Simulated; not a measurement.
# Bands by layer and vacuum level of the (100) face of hcp Mg (8-atom slab), part 3 of 3

Wanted: the bands by layer, the work function or ionisation potential, and valence spectra of the (100) face of hcp Mg (8-atom slab).

DFT, PBEsol, plane-wave PAW, default files, scalar-relativistic.

So far, work function, upper face (eV): step 3 (relaxing the atoms) 3.70.

## Step 4: Bands by layer (continued)

Window up to 3.5 eV. Shell moments, by row:

| element | shell | occupied states an atom | centre of occupied part (eV) | rms width of occupied part (eV) | centre up to the window's top (eV) | rms width up to the window's top (eV) |
| --- | --- | --- | --- | --- | --- | --- |
| Mg | 3s | 1.505 | -2.974 | 1.681 | -2.162 | 2.317 |
| Mg | 3p* | 0.4952 | -1.142 | 1.006 | 1.344 | 1.659 |

The broadened DOS, unweighted empty DOS by E, zero at the Fermi level; read off at these points:

| E (eV) | broadened DOS, unweighted empty DOS (states/eV/cell) |
| --- | --- |
| -0.93 | 3.6e-5 |
| -0.72 | 0.00163 |
| -0.53 | 0.0323 |
| -0.42 | 0.107 |
| -0.23 | 0.670 |
| -0.03 | 2.12 |
| 0.17 | 3.77 |
| 0.38 | 4.43 |
| 0.47 | 4.38 |
| 0.68 | 4.04 |
| 0.88 | 3.64 |
| 1.07 | 3.41 |
| 1.27 | 3.91 |
| 1.48 | 4.78 |
| 1.57 | 5.10 |
| 1.77 | 5.41 |
| 1.88 | 5.44 |
| 1.98 | 5.39 |
| 2.17 | 5.10 |
| 2.38 | 4.68 |
| 2.48 | 4.49 |
| 2.67 | 4.37 |
| 2.88 | 4.78 |

The spectra weight each projected shell by its atomic cross section (Dirac–Hartree–Slater) and angular factor, for unpolarised light with the analyser at 90° from the beam. Broadening, on top of any smearing of the DOS itself: a Gaussian of 0.15 eV and a Lorentzian of 0.1 eV plus 0 times the binding energy (full widths), Fermi edge at 77 K. Each atom is damped by exp[−depth/(λ cos θ)], θ = 30° from the normal, λ from the universal curve. Curves are cut 10 eV under the photon energy, above any shell that the free atom's threshold puts out of reach, or at the lower edge of the window: 8.5 eV at 21.2 eV, 8.5 eV at 100 eV, 8.5 eV at 1486.7 eV and 8.5 eV at 5414.7 eV. A star in tables and legends marks shells that hold the states left over by the projection (24.8 % of the filled ones), a stand-in for orbitals that the files don't project on. Dipole terms alone, which is rough above 3 keV; no background, satellites or final-state effects.

How the area divides among the shells (%):

| shell | 21.2 eV | 100 eV | 1486.7 eV | 5414.7 eV |
| --- | --- | --- | --- | --- |
| Mg 3s | 93.8 | 85.7 | 98.2 | 99.5 |
| Mg 3p* | 6.2 | 14.3 | 1.8 | 0.5 |

Cross sections used, in Mb an electron:

| shell | 21.2 eV | 100 eV | 1486.7 eV | 5414.7 eV |
| --- | --- | --- | --- | --- |
| Mg 3s | 0.12 | 0.029 | 1.8e-4 | 6.3e-6 |
| Mg 3p* | 0.039 | 0.016 | 1.3e-5 | 1.3e-7 |

Regions along c: top from 14.9 to 21.1 Å, middle from 9.9 to 14.3 Å.

States with weight above 0.08 nearest the zero at X of the zone, within the window kept, -6.6 to 3.2 eV (levels that the program groups as degenerate share a row):

| E (eV) | weight, total | weight, top | weight, middle |
| --- | --- | --- | --- |
| -3.03 | 2.00 | 0.23 | 1.32 |
| -2.29 | 2.00 | 0.58 | 0.51 |
| -1.13 | 2.00 | 0.65 | 0.64 |
| 0.30 | 2.00 | 0.59 | 0.70 |
| 1.53 | 2.00 | 0.60 | 0.58 |
| 1.92 | 2.00 | 0.24 | 1.28 |
| 2.57 | 2.00 | 0.60 | 0.48 |
| 2.90 | 2.00 | 0.24 | 1.31 |
| 3.00 | 2.00 | 0.66 | 0.60 |

States with weight above 0.08 nearest the zero at Γ of the zone, within the window kept, -6.6 to 3.2 eV (levels that the program groups as degenerate share a row):

| E (eV) | weight, total | weight, top | weight, middle |
| --- | --- | --- | --- |
| -1.71 | 1.00 | 0.34 | 0.21 |
| -1.42 | 1.00 | 0.11 | 0.65 |
| -0.95 | 1.00 | 0.09 | 0.72 |
| -0.72 | 1.00 | 0.29 | 0.24 |
| -0.22 | 1.00 | 0.38 | 0.23 |
| -0.09 | 1.00 | 0.27 | 0.29 |
| 0.45 | 1.00 | 0.32 | 0.34 |
| 1.21 | 1.00 | 0.35 | 0.27 |
| 1.41 | 1.00 | 0.35 | 0.23 |
| 2.03 | 1.00 | 0.29 | 0.36 |

States with weight above 0.08 nearest the zero at Y of the zone, within the window kept, -6.6 to 3.2 eV (levels that the program groups as degenerate share a row):

| E (eV) | weight, total | weight, top | weight, middle |
| --- | --- | --- | --- |
| -5.25 | 2.00 | 0.25 | 1.27 |
| -4.51 | 2.00 | 0.58 | 0.53 |
| -3.30 | 2.00 | 0.60 | 0.71 |
| -1.69 | 2.00 | 0.62 | 0.65 |
| -0.36 | 2.00 | 0.69 | 0.46 |
| 1.50 | 2.00 | 0.67 | 0.55 |
| 3.07 | 2.00 | 0.72 | 0.40 |

States with weight above 0.08 nearest the zero at S of the zone, within the window kept, -6.6 to 3.2 eV (levels that the program groups as degenerate share a row):

| E (eV) | weight, total | weight, top | weight, middle |
| --- | --- | --- | --- |
| -1.76 | 2.00 | 0.34 | 1.02 |
| -1.72 | 2.00 | 0.16 | 1.52 |
| -1.18 | 2.00 | 0.51 | 0.62 |
| -0.79 | 2.00 | 0.67 | 0.43 |
| 0.10 | 2.00 | 0.67 | 0.56 |
| 0.37 | 2.00 | 0.53 | 0.88 |
| 1.65 | 2.00 | 0.57 | 0.75 |
| 1.99 | 2.00 | 0.65 | 0.61 |
| 3.08 | 2.00 | 0.68 | 0.42 |
| 3.16 | 2.00 | 0.71 | 0.48 |

The largest force component on a free atom is 0.019 eV/Å, so the atoms are at rest for these settings too. At the Fermi level the DOS is 4.42 states/eV a cell.

## Step 5: A slab without images along the normal

Cutting the Coulomb interaction along the normal removes the images by another route.

Input file input.yaml:

```yaml
crystal:
  lattice:
    - [3.2093, 0.0, 0.0]
    - [0.0, 5.2103, 0.0]
    - [0.0, 0.0, 24.1908962041]
  atoms:
    - { symbol: Mg, position: [0.75, 0.75, 0.7076110909] }
    - { symbol: Mg, position: [0.75, 0.25, 0.6344860743] }
    - { symbol: Mg, position: [0.25, 0.75, 0.5954135746] }
    - { symbol: Mg, position: [0.25, 0.25, 0.519148631] }
    - { symbol: Mg, position: [0.75, 0.75, 0.480851369] }
    - { symbol: Mg, position: [0.75, 0.25, 0.4045864254] }
    - { symbol: Mg, position: [0.25, 0.75, 0.3655139257] }
    - { symbol: Mg, position: [0.25, 0.25, 0.2923889091] }
  periodic: [true, true, false]
kpoints:
  mp_grid: { grid: [12, 8, 1] }
scf:
  occupations: { method: fermi_dirac, width: 0.05 }
  n_extra_bands: 13
hamiltonian:
  xc: pbesol
  pseudopotentials: { kind: paw }
output:
  forces: true
  write_potential: true
  volumetric_format: []
  dos:
    projected: true
    de: 0.05
    e_range: [-30, 12]
    method: { smearing: { sigma: 0.15, scheme: gaussian } }
```

Command:

```
$ dft run input.yaml --threads 4 --pin off --max-ram 8192MiB --backend cpu --events-out ev --progress --plain --runs-dir out
```

Numbers of over 12 decimals in the logs are rounded to 6 here.

Log:

```text
Warning: crystal.periodic: the lattice vector that does not repeat stood 0.000° off the slab's normal, 24.191 Å along it as the deck builds it. The run solves the slab on a vector along the normal, 43.889 Å long, with every atom where it was (on the deck's vector they left 14.15 Å outside them, and the widest stretch free of ions among them is 1.84 Å). A fractional position that the run reports is one of the run's ce [...]
crystal.periodic: the lattice vector that does not repeat stood 0.000° off the slab's normal, 24.191 Å along it as the deck builds it. The run solves the slab on a vector along the normal, 43.889 Å long, with every atom where it was (on the deck's vector they left 14.15 Å outside them, and the widest stretch free of ions among them is 1.84 Å). A fractional position that the run reports is one of the run's cell, which [...]
[...]
Crystal: 8 atoms, lattice volume = 733.889 Å³
Basis set: ecut = 420 eV, 14425 PW (Γ), exchange–correlation on 48×72×600 points (8 copies of the dense FFT grid, shifted against one another)
Bands: 53, of which v1, the nominal top of the filled ones, is band 40 counted from 1 (39 counted from 0)
Symmetry: 8 space group operations
[...]
k-points: 35 of 96
[...]
SCF iter   1: F=—  HF=-15294.385293 eV  |F-HF|=—  |Δ(HF+E_count)|=         —  Δρ=1.12e-3  dr2=2.87e-2  ethr=1.77e-3  ⟨swp⟩=15.5  Hψ=11603  notcnv=0  defer=56
[...]
SCF iter   6: F=-15294.378682 eV  HF=-15294.378682 eV  |F-HF|=7.64e-8  |Δ(HF+E_count)|=   5.30e-7  Δρ=2.33e-6  dr2=7.97e-8  ethr=1.25e-10  ⟨swp⟩=27.7  Hψ=18026  notcnv=0
SCF 1 converged in 6 iterations: F = -15294.378682 eV  dr2 = 7.97e-8
[...]
WARN: The input density's exchange-correlation potential varies sharply where the density is thin. Do not read a vacuum level from v_tot or v_xc, or from such a field of the output density. On a cell that repeats whose density bears no net charge and no dipole along the vacuum's axis use v_es (v_loc + v_h of the components); under efield.dipole_correction with no amplitude use v_es + v_field, which holds any external [...]
SCF converged after 6 iterations
Free energy (F): -15294.378682 eV
[...]
Internal energy: -15294.341473 eV  (E = F + TS)
E sigma→0 (E₀):  -15294.360078 eV
Entropy (-TS):   -0.037208 eV (-4.651 meV/atom)
Fermi energy:    -3.675054 eV
[...]
--- Forces (eV/Å), atoms counted from 1 ---
  atom   1  Mg     0.00000000     0.00000000    -0.01234512
  atom   2  Mg     0.00000000     0.00000000    -0.00611582
  atom   3  Mg     0.00000000     0.00000000    -0.01914608
  atom   4  Mg     0.00000000     0.00000000    -0.01962666
  atom   5  Mg     0.00000000     0.00000000     0.01962666
  atom   6  Mg     0.00000000     0.00000000     0.01914608
  atom   7  Mg     0.00000000     0.00000000     0.00611582
  atom   8  Mg     0.00000000     0.00000000     0.01234512
  max |Σ_I F_I| component: 1.73e-18 eV/Å
--- Band table (eV; the first three rows and the last of 35) ---
  k-point 0: bands = [... 36 lower, -5.3811, -5.0976, -4.6297, -4.3929, -3.8973, -3.7617, -3.2301, -2.4625, ... 9 higher]
  k-point 1: bands = [... 36 lower, -6.1056, -5.5348, -5.0894, -4.1105, -3.8510, -3.4430, -2.8780, -2.5385, ... 9 higher]
  k-point 2: bands = [... 36 lower, -6.5551, -6.4461, -5.0838, -5.0203, -3.7275, -3.6537, -1.9473, -1.9310, ... 9 higher]
  k-point 34: bands = [... 36 lower, -4.8593, -4.8593, -4.4676, -4.4676, -3.5707, -3.5707, -3.3078, -3.3078, ... 9 higher]
  the weakly bound empty levels are not read free of the cell's end (no_gap_told)
```

The job ended after 35 s (4 threads of AMD EPYC 7B13 (Zen 3), shared host; peak memory 1.7 GiB; 2.3 min of CPU time).

This step gave:

```
Fermi energy                                   : -3.675 eV
share of occupied states in no projected shell : 0.2476 of the occupied states in the window
```

This run's widths, added to any smearing of the DOS itself: Gaussian 0.6 eV, Lorentzian 0.05 eV plus 0.05 an eV of depth. Intensity against binding energy, zero at the Fermi level; values in % of the maximum within 13 eV:

| binding energy (eV) | 21.2 eV | 100 eV | 1486.7 eV | 2984.3 eV | 8047.8 eV |
| --- | --- | --- | --- | --- | --- |
| -1.0 | 1.40 | 1.41 | 1.37 | 1.35 | 1.34 |
| -0.5 | 4.81 | 5.69 | 4.46 | 4.33 | 4.26 |
| 0.0 | 39.6 | 49.3 | 36.0 | 34.7 | 34.0 |
| 0.5 | 73.8 | 85.1 | 68.9 | 67.1 | 66.1 |
| 1.0 | 93.2 | 96.4 | 90.0 | 88.8 | 88.1 |
| 1.5 | 98.8 | 96.1 | 97.1 | 96.4 | 96.0 |
| 2.0 | 93.0 | 86.7 | 92.6 | 92.3 | 92.1 |
| 2.5 | 92.5 | 84.2 | 92.5 | 92.3 | 92.3 |
| 3.0 | 97.4 | 86.2 | 98.2 | 98.3 | 98.3 |
| 3.5 | 81.6 | 69.1 | 83.4 | 83.7 | 83.9 |
| 4.0 | 77.8 | 64.6 | 80.0 | 80.5 | 80.7 |
| 4.5 | 70.8 | 57.8 | 73.1 | 73.5 | 73.8 |
| 5.0 | 56.9 | 45.4 | 59.2 | 59.7 | 59.9 |
| 5.5 | 47.7 | 37.4 | 49.9 | 50.3 | 50.6 |
| 6.0 | 33.3 | 25.5 | 35.1 | 35.4 | 35.6 |
| 6.5 | 18.2 | 13.7 | 19.3 | 19.5 | 19.6 |
| 7.0 | 6.30 | 4.80 | 6.65 | 6.72 | 6.76 |
| 7.5 | 2.38 | 1.87 | 2.50 | 2.52 | 2.53 |
| 8.0 | 1.40 | 1.12 | 1.46 | 1.47 | 1.48 |

Maxima picked by a test of local sharpness, so broad peaks and shoulders can be missing; peaks within 0.45 eV of a curve's cut are left out. Valence peaks, by row:

| photon energy (eV) | binding energy (eV) | height (% of the maximum within 13 eV) | main shell | its share (%) |
| --- | --- | --- | --- | --- |
| 21.2 | 4.1 | 78.22 | Mg 3s | 99.4 |
| 21.2 | 2.85 | 99.52 | Mg 3s | 98.14 |
| 21.2 | 1.3 | 100 | Mg 3s | 93.7 |
| 100 | 2.8 | 89.04 | Mg 3s | 93.26 |
| 100 | 1.2 | 100 | Mg 3s | 78.67 |
| 1487 | 4.1 | 80.49 | Mg 3s | 99.77 |
| 1487 | 2.85 | 100 | Mg 3s | 99.29 |
| 1487 | 1.35 | 97.75 | Mg 3s | 97.62 |
| 2984 | 4.1 | 80.92 | Mg 3s | 99.9 |
| 2984 | 2.85 | 100 | Mg 3s | 99.67 |
| 2984 | 1.35 | 96.87 | Mg 3s | 98.9 |
| 8048 | 4.1 | 81.18 | Mg 3s | 99.97 |
| 8048 | 2.85 | 100 | Mg 3s | 99.89 |
| 8048 | 1.35 | 96.37 | Mg 3s | 99.63 |

The planar mean, electrostatic potential oscillates, so the rows of the table below give means over windows of 2.78 Å about each position, cut where the curve ends. Its maxima inside the range that stand out by 2 % of the span (Å: eV): 7.9: -0.562, 9.4: -6.16, 10.7: -0.229, 12.1: -6.34, 13.5: -0.226, 14.9: -6.16, 16.2: -0.551. Its minima: 7.0: -4.91, 8.9: -6.63, 9.7: -6.60, 11.7: -6.66, 12.4: -6.69, 14.5: -6.59, 15.2: -6.63, 17.1: -4.98.

From the Fermi level. Planar mean, electrostatic potential against z; means over each step:

| z (Å) | planar mean, electrostatic potential (eV) |
| --- | --- |
| 1.39 | 3.67 |
| 4.17 | 3.55 |
| 6.95 | -1.09 |
| 9.73 | -4.07 |
| 12.51 | -4.07 |
| 15.29 | -4.17 |
| 18.07 | 0.248 |
| 20.85 | 3.65 |
| 23.63 | 3.67 |
| 26.41 | 3.68 |
| 29.19 | 3.68 |
| 31.97 | 3.68 |
| 34.75 | 3.68 |
| 37.53 | 3.68 |
| 40.31 | 3.68 |
| 43.09 | 3.68 |

Spectra as before, but with a recipe of its own (widths, and in some runs the light), which changes peak heights and what is resolved: Gaussian 0.6 eV, Lorentzian 0.05 eV plus 0.05 times the binding energy, linear light, analyser at 30°, emission 45° from the normal, Fermi edge at 300 K; some photon energies differ too.

Side by side:

| quantity | this run | base run | difference |
| --- | --- | --- | --- |
| work function, upper face (eV) | 3.675 | 3.6752 | -2.0e-4 |
| work function, lower face (eV) | 3.675 | 3.6752 | -2.0e-4 |
| DOS at the Fermi level (states/eV/cell) | 4.4223 | 4.4224 | -1.0e-4 |

The work function move by 0.00 eV at most against the base run, so this change doesn't matter for them.

## Step 6: Summary of results

```
work function : 3.68 eV
```

**Reading.** The Fermi level of the (100) face of hcp Mg (8-atom slab) lies 3.68 eV below the vacuum. No level with weight over 0.3 between −3.0 and 3.0 eV at the labelled points has over 36 % of its weight in the top region and under 6 % in the middle, the test used here for a surface state; levels near these limits can still be surface states of a thicker slab. With Coulomb interaction cut along the normal, the work function stays within 0.02 eV. Small or evenly spaced maxima in the DOS and spectra can be ripples of the k-mesh or the slab's few quantum-well levels. The slab's own atoms span 10.0 Å, so bulk bands appear as a few quantum-well levels, and states of the two faces can mix.

[Logs are printed without paths, hosts, clocks, repeated set-up lines and the standing remarks that a program may print on its own settings, such as how far it seeks lower states.]

[Hosts, paths, dates, database ids (printed as entryN), source tags and the programs' standing remarks are cut or masked in the printed files.]

[Maps of the electrostatic potential energy from the program leave out the sawtooth potential of an applied field or a dipole correction, so their vacuum need not be flat; work functions include it.]
